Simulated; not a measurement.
# Sr2Nb2O7 (Cmc2_1): the HSE06 gap against the k mesh of the hybrid

Aim: see how gap, energy and time of Sr2Nb2O7 (Cmc2_1) follow the k mesh of the hybrid.

Calculated with an electronic-structure code; DFT, HSE06, plane waves, PAW.

## 1. The starting structure

Symmetry: Cmc2_1, No. 36, orthorhombic system. Conventional cell: a = 3.933 Å, b = 26.726 Å, c = 5.683 Å, α = 90.00°, β = 90.00°, γ = 90.00°. Sr has 12 O at 2.54 to 2.98 Å nearest. Nearest to Sr lie 7 O at 2.44 to 3.03 Å. Nearest to Nb lie 6 O at 1.83 to 2.23 Å. Nearest to Nb lie 6 O at 1.84 to 2.19 Å. Nearest to O lie 2 Nb at 1.95 to 2.07 Å and 2 Sr at 2.54 Å. Nearest to O lie 1 Nb at 1.83 Å and 3 Sr at 2.51 to 2.65 Å. Farther neighbours and most contacts between anions are not listed.

Geometry: measured cell, ions relaxed with LDA. The runs that relaxed it are not among those shown. The default PAW set here is soft_2. Its files were made with PBE.

## 2. k mesh of the hybrid: 2×2×2

The input, input.yaml:

```yaml
crystal:
  lattice:
    - [1.9665, -13.363, 0.0]
    - [1.9665, 13.363, 0.0]
    - [0.0, 0.0, 5.683]
  atoms:
    - { symbol: Sr, position: [0.5521877735, 0.4478122265, 0.5350979701] }
    - { symbol: Sr, position: [0.4478122265, 0.5521877735, 0.0350979701] }
    - { symbol: Sr, position: [0.2884570159, 0.7115429841, 0.4875494494] }
    - { symbol: Sr, position: [0.7115429841, 0.2884570159, 0.9875494494] }
    - { symbol: Nb, position: [0.1606484813, 0.8393515187, 0.5150898079] }
    - { symbol: Nb, position: [0.8393515187, 0.1606484813, 0.0150898079] }
    - { symbol: Nb, position: [0.9434264842, 0.0565735158, 0.5349215033] }
    - { symbol: Nb, position: [0.0565735158, 0.9434264842, 0.0349215033] }
    - { symbol: O, position: [0.0935471133, 0.9064528867, 0.3315407553] }
    - { symbol: O, position: [0.9064528867, 0.0935471133, 0.8315407553] }
    - { symbol: O, position: [0.2020724294, 0.7979275706, 0.2582045411] }
    - { symbol: O, position: [0.7979275706, 0.2020724294, 0.7582045411] }
    - { symbol: O, position: [0.5473132226, 0.4526867774, 0.0581390819] }
    - { symbol: O, position: [0.4526867774, 0.5473132226, 0.5581390819] }
    - { symbol: O, position: [0.9940311537, 0.0059688463, 0.2826369759] }
    - { symbol: O, position: [0.0059688463, 0.9940311537, 0.7826369759] }
    - { symbol: O, position: [0.8925161746, 0.1074838254, 0.3171551388] }
    - { symbol: O, position: [0.1074838254, 0.8925161746, 0.8171551388] }
    - { symbol: O, position: [0.3501854685, 0.6498145315, 0.0412420124] }
    - { symbol: O, position: [0.6498145315, 0.3501854685, 0.5412420124] }
    - { symbol: O, position: [0.7875113644, 0.2124886356, 0.234822764] }
    - { symbol: O, position: [0.2124886356, 0.7875113644, 0.734822764] }
kpoints:
  mp_grid: { grid: [2, 2, 2] }
  band_path:
    path:
      - [0.0, 0.0, 0.0]
      - [-0.5, 0.5, 0.0]
      - [-0.25541402, 0.74458598, 0.0]
      - [0.25541402, 0.25541402, 0.0]
      - [0.0, 0.0, 0.5]
      - [0.25541402, 0.25541402, 0.5]
      - [-0.25541402, 0.74458598, 0.5]
      - [-0.5, 0.5, 0.5]
      - [0.0, 0.5, 0.0]
    npoints: 1
hamiltonian:
  xc: hse06
scf:
  occupations: { method: fixed }
  n_extra_bands: 11
output:
  eigenvalues: true
```

On the command line:

```sh
$ dft run input.yaml --threads 24 --pin off --max-ram 82944MiB --backend cuda --events-out ev --progress --plain --runs-dir out --devices 1 --max-vram 78GiB
```

Numbers of over 12 decimals in the logs are rounded to 6 here.

The program printed:

```text
basis.fft_grid_basis auto: the FFT boxes are laid along the combinations [[1, 1, 0], [0, 1, 0], [0, 0, 1]] of the cell's own vectors, 3.933, 13.507 and 5.683 Å long. The dense box has 27×96×40 points. Along the cell's own vectors, as sized, it would have 96×96×40, 3.56 times as many. Of the 4 symmetry operations that the crystal satisfies within crystal.symmetry.tolerance (time reversal apart; of a slab, those that k [...]
scf.n_extra_bands = 11 over 88 filled bands (N_el = 176.0): the run solves 99 bands
exact exchange: scf.exx.singularity resolves to wigner_seitz, which cuts the screened interaction at the faces of the exchange supercell's Wigner-Seitz cell, so that each pair interacts once, at the shortest of its separations (the periodic images that this leaves out come, for a point-like exchange hole, to about 0.020 eV on a filled level). The cut falls within the interaction's reach, and what an exchange supercel [...]
GPUs: using 1 of 1 available (devices: 1).
Engine: dft, aarch64-unknown-linux-gnu
Pseudopotentials: kind: paw
Pseudopotential: Sr, paw, valence charge 10, recommended cutoff 420 eV (normal), Sr.paw
Pseudopotential: Nb, paw, valence charge 13, recommended cutoff 420 eV (normal), Nb.paw
Pseudopotential: O, paw, valence charge 6, recommended cutoff 420 eV (normal), O.paw
Functional definition: HSE06
  parameter a = 0.25
  parameter omega = 0.11/bohr
  exchange = pbe_x - a*pbe_x_sr(omega) + a*exact_x_sr(omega)
  correlation = pbe_c
davidson cushion auto → on  (no smearing: the cushion is to keep the highest requested band from converging to the state above it; pin scf.eigensolver.cushion to override)
[...]
Crystal: 22 atoms, lattice volume = 298.680 Å³
Basis set: ecut = 420 eV, 5889 PW (Γ), FFT grids on a1+a2, a2, a3
Bands: 99, of which v1, the nominal top of the filled ones, is band 88 counted from 1 (87 counted from 0)
Symmetry: 4 space group operations
Space group: Cmc21 (ITA 36), of the structure as read, at distance tolerance 6.7e-5 Å
k-points: 6 of 8
Non-local potential: Sr, projectors of the file, l = 0: 3, l = 1: 2, l = 2: 2
Non-local potential: Nb, projectors of the file, l = 0: 3, l = 1: 2, l = 2: 2, l = 3: 1
Non-local potential: O, projectors of the file, l = 0: 2, l = 1: 2, l = 2: 1
PAW form: soft (Blöchl's): semilocal exchange-correlation on the pseudo side does not see the compensation charge
PAW frozen core: Sr, regenerated for the run's functional, and the local potential with it (the file was generated under x = pbe(κ = 0.804, μ = 0.219515), c = pbe(β = 0.066725))
PAW frozen core: Nb, regenerated for the run's functional, and the local potential with it (the file was generated under x = pbe(κ = 0.804, μ = 0.219515), c = pbe(β = 0.066725))
PAW frozen core: O, regenerated for the run's functional, and the local potential with it (the file was generated under x = pbe(κ = 0.804, μ = 0.219515), c = pbe(β = 0.066725))
PAW one-centre angular grid: Sr, 110 points (default); XC on 64 Gauss nodes
[...]
hybrid outer 1: dexx = +1.055e-1 eV, tail = 1.75e-4 eV
[...]
SCF 3 converged in 5 iterations: F = -40375.977298 eV  dr2 = 4.43e-8
hybrid outer 2: dexx = +4.314e-6 eV, tail = 1.36e-7 eV, Δε = 3.02e-3 eV (about 9.09e-5 eV left of the loop's levels)
[...]
Frozen-core exchange: fock
Harris-Foulkes:  -40375.977299 eV  (|F-HF|=2.67e-8)
Internal energy: -40375.977299 eV  (E = F + TS)
E sigma→0 (E₀):  -40375.977299 eV
Fermi energy:    7.433062 eV
--- Per-component energies (eV) ---
  E_band       = -1259.402253
  E_kinetic    = 5044.110486
  E_local      = -12155.130292  (includes V_loc(G=0)·N_el)
  E_nonlocal   = 1910.229487
  E_hartree    = 4100.232097
  E_xc         = -1955.570054
  E_vxc        = -2255.693491  (∫ρ·V_xc dr)
  E_exx        = -512.517096  (= α·E_x^exact, valence–valence)
  E_paw        = -25268.797329  (= ΣΔE_a)
  E_vpaw       = -978.382988  (= ΣTr[D̂ρ^β])
  E_aug_tail   = 0.034028  (compensation charges beyond the density's cutoff)
  E_ewald      = -11535.037041
  E_core_change = -3.531586  (= ΣΔE_core)
  E_smearing   = -0.000000  (= −TS)
  E_closure    = -0.000000  (closes the sum)
  Σ components = -40375.977299   (vs F -40375.977299, Δ=0.00e0)
--- Band table (eV; the first three rows and the last of 6) ---
  k-point 0: bands = ["-50.3631", "-50.3618", "-50.0840", "-50.0840", "-26.6738", "-26.6539", "-26.3164", "-26.2666", "-25.2834", "-25.2587", "-25.1810", "-25.1495", "-25.1001", "-25.0950", "-24.9942", "-24.9921", "-24.9644", "-24.9573", "-24.7807", "-24.7806", "-11.5549", "-11.4829", "-11.2136", "-11.1517", "-10.8284", "-10.8169", "-10.5582", "-10.4532", "-10.4479", "-10.2861", "-10.0603", "-9.9132", "-9.8947", "-9. [...]
  k-point 1: bands = ["-50.3624", "-50.3624", "-50.0840", "-50.0840", "-26.6726", "-26.6726", "-26.2939", "-26.2939", "-25.2639", "-25.2639", "-25.1614", "-25.1614", "-25.0974", "-25.0974", "-24.9910", "-24.9910", "-24.9592", "-24.9592", "-24.7804", "-24.7804", "-11.6537", "-11.6537", "-11.2086", "-11.2086", "-10.8122", "-10.8122", "-10.5306", "-10.5306", "-10.3592", "-10.3592", "-9.9142", "-9.9142", "-9.7493", "-9.7 [...]
  k-point 2: bands = ["-50.3585", "-50.3571", "-50.0794", "-50.0794", "-26.6560", "-26.6305", "-26.2630", "-26.2630", "-25.2847", "-25.2807", "-25.2737", "-25.2502", "-25.1709", "-25.1426", "-24.9858", "-24.9853", "-24.9633", "-24.9632", "-24.9547", "-24.9542", "-11.4719", "-11.1295", "-10.7425", "-10.6486", "-10.3868", "-10.3769", "-10.2372", "-10.1981", "-10.0558", "-9.8413", "-9.8318", "-9.8169", "-9.7753", "-9.66 [...]
  k-point 5: bands = ["-50.3624", "-50.3624", "-50.0840", "-50.0840", "-26.6726", "-26.6726", "-26.2939", "-26.2939", "-25.2640", "-25.2640", "-25.1612", "-25.1612", "-25.0974", "-25.0974", "-24.9914", "-24.9914", "-24.9589", "-24.9589", "-24.7804", "-24.7804", "-11.6513", "-11.6513", "-11.2118", "-11.2118", "-10.8159", "-10.8159", "-10.5814", "-10.5814", "-10.1995", "-10.1995", "-10.0714", "-10.0714", "-9.6968", "-9 [...]
```

Wall time 13 s (1 × NVIDIA GB200 (shared by 2 runs) with 24 threads of Arm Neoverse V2, shared host); peak memory 1.9 GiB; 88 s of CPU time.

This step gave:

```
gap                     : 4.118 eV
valence top at          : k = (0.000, 0.500, 0.000)
conduction bottom at    : Γ
least direct gap        : 4.217 eV
exact-exchange fraction : 0.25
```

The gap is indirect, with the least direct gap 0.10 eV higher.

## 3. k mesh of the hybrid: 4×4×2

Changes to input.yaml since step 2:

```diff
@@ -29,3 +29,3 @@
 kpoints:
-  mp_grid: { grid: [2, 2, 2] }
+  mp_grid: { grid: [4, 4, 2] }
   band_path:
```

The program printed:

```text
[...]
GPUs: using 1 of 1 available (devices: 1).
[...]
Crystal: 22 atoms, lattice volume = 298.680 Å³
Basis set: ecut = 420 eV, 5889 PW (Γ), FFT grids on a1+a2, a2, a3
Bands: 99, of which v1, the nominal top of the filled ones, is band 88 counted from 1 (87 counted from 0)
Symmetry: 4 space group operations
[...]
k-points: 14 of 32
[...]
hybrid outer 1: dexx = +1.057e-1 eV, tail = 1.93e-4 eV
[...]
SCF 3 converged in 5 iterations: F = -40376.080699 eV  dr2 = 6.21e-8
[...]
Frozen-core exchange: fock
[...]
Internal energy: -40376.080699 eV  (E = F + TS)
E sigma→0 (E₀):  -40376.080699 eV
Fermi energy:    7.429150 eV
[...]
--- Band table (eV; the first three rows and the last of 14) ---
[...]
```

The job ended after 23 s (1 × NVIDIA GB200 (shared by 2 runs) with 24 threads; peak memory 2.8 GiB).

Numbers from this step:

```yaml
gap: 4.113 eV
valence_top_at: k = (0.000, 0.500, 0.000)
conduction_bottom_at: Γ
least_direct_gap: 4.216 eV
```

The gap is 4.113 eV, −0.005 eV from the run before at this level.

## 4. k mesh of the hybrid: 6×6×4

Changes to input.yaml since step 3:

```diff
@@ -29,3 +29,3 @@
 kpoints:
-  mp_grid: { grid: [4, 4, 2] }
+  mp_grid: { grid: [6, 6, 4] }
   band_path:
```

The program printed:

```text
[...]
GPUs: using 1 of 1 available (devices: 1).
[...]
concurrent solve slots: 20 of 24 are kept, ahead of what memory takes: no pass of the eigensolver takes more rounds on 20
[...]
Crystal: 22 atoms, lattice volume = 298.680 Å³
Basis set: ecut = 420 eV, 5889 PW (Γ), FFT grids on a1+a2, a2, a3
Bands: 99, of which v1, the nominal top of the filled ones, is band 88 counted from 1 (87 counted from 0)
Symmetry: 4 space group operations
[...]
SCF iter   2: F=—  HF=-40359.875529 eV  |F-HF|=—  |Δ(HF+E_count)|=   2.70e-2  Δρ=4.59e-3  dr2=1.84e-1  ethr=4.40e-5  ⟨swp⟩=5.5  Hψ=12123  notcnv=0
[...]
hybrid outer 1: dexx = +1.058e-1 eV, tail = 1.83e-4 eV
[...]
SCF 3 converged in 5 iterations: F = -40376.095090 eV  dr2 = 6.45e-8
[...]
Frozen-core exchange: fock
[...]
Internal energy: -40376.095090 eV  (E = F + TS)
E sigma→0 (E₀):  -40376.095090 eV
Fermi energy:    7.428845 eV
[...]
--- Band table (eV; the first three rows and the last of 39) ---
[...]
```

It took 73 s on 1 × NVIDIA GB200 (shared by 2 runs) with 24 threads; peak memory 6.1 GiB; 20 min of CPU time.

This step gave:

```
gap                  : 4.112 eV
valence top at       : k = (0.000, 0.500, 0.000)
conduction bottom at : Γ
least direct gap     : 4.216 eV
```

The gap is 4.112 eV, −0.001 eV from the run before at this level.

## 5. The series

Differences are against the last row; a negative gap means that bands overlap, and a run with a band path holds that path's time. Times are wall times on 1 × NVIDIA GB200 (shared by 2 runs) with 24 threads of Arm Neoverse V2, shared host, good to a factor of about two.

| k mesh of the hybrid | gap (eV) | direct gap (eV) | gap error (eV) | energy error (meV/atom) | irreducible k | time |
| --- | --- | --- | --- | --- | --- | --- |
| 2×2×2 | 4.118 | 4.217 | +0.005 | +5.4 | 6 | 13 s |
| 4×4×2 | 4.113 | 4.216 | +0.001 | +0.7 | 14 | 23 s |
| 6×6×4 | 4.112 | 4.216 | +0.000 | +0.0 | 39 | 73 s |

## 6. Outcome

| Item | Value |
| --- | --- |
| 2×2×2 | 4.118 eV |
| 4×4×2 | 4.113 eV |
| 6×6×4 | 4.112 eV |

In words: The gap holds to 0.02 eV from 2×2×2 on, the cheapest setting tried. At 2×2×2 the gap is off by +0.005 eV and the energy by +5 meV/atom. The gap is read over the mesh and added points near the edges, so meshes differ mainly through the density and, for a hybrid, the exchange operator.

[Paths, hosts, dates, memory and timing lines, banners, echoed tables and standing remarks are left out of the program output.]

[Logs are printed without paths, hosts, clocks, repeated set-up lines and the standing remarks that a program may print on its own settings, such as how far it seeks lower states.]

[Runs of the session that timed out or met a known fault of the program may be left out.]

[Cells called generated may have been cut or substituted from an entry of the Crystallography Open Database or the Materials Project.]

[Hosts, paths, dates, database ids (printed as entryN), source tags and the programs' standing remarks are cut or masked in the printed files.]
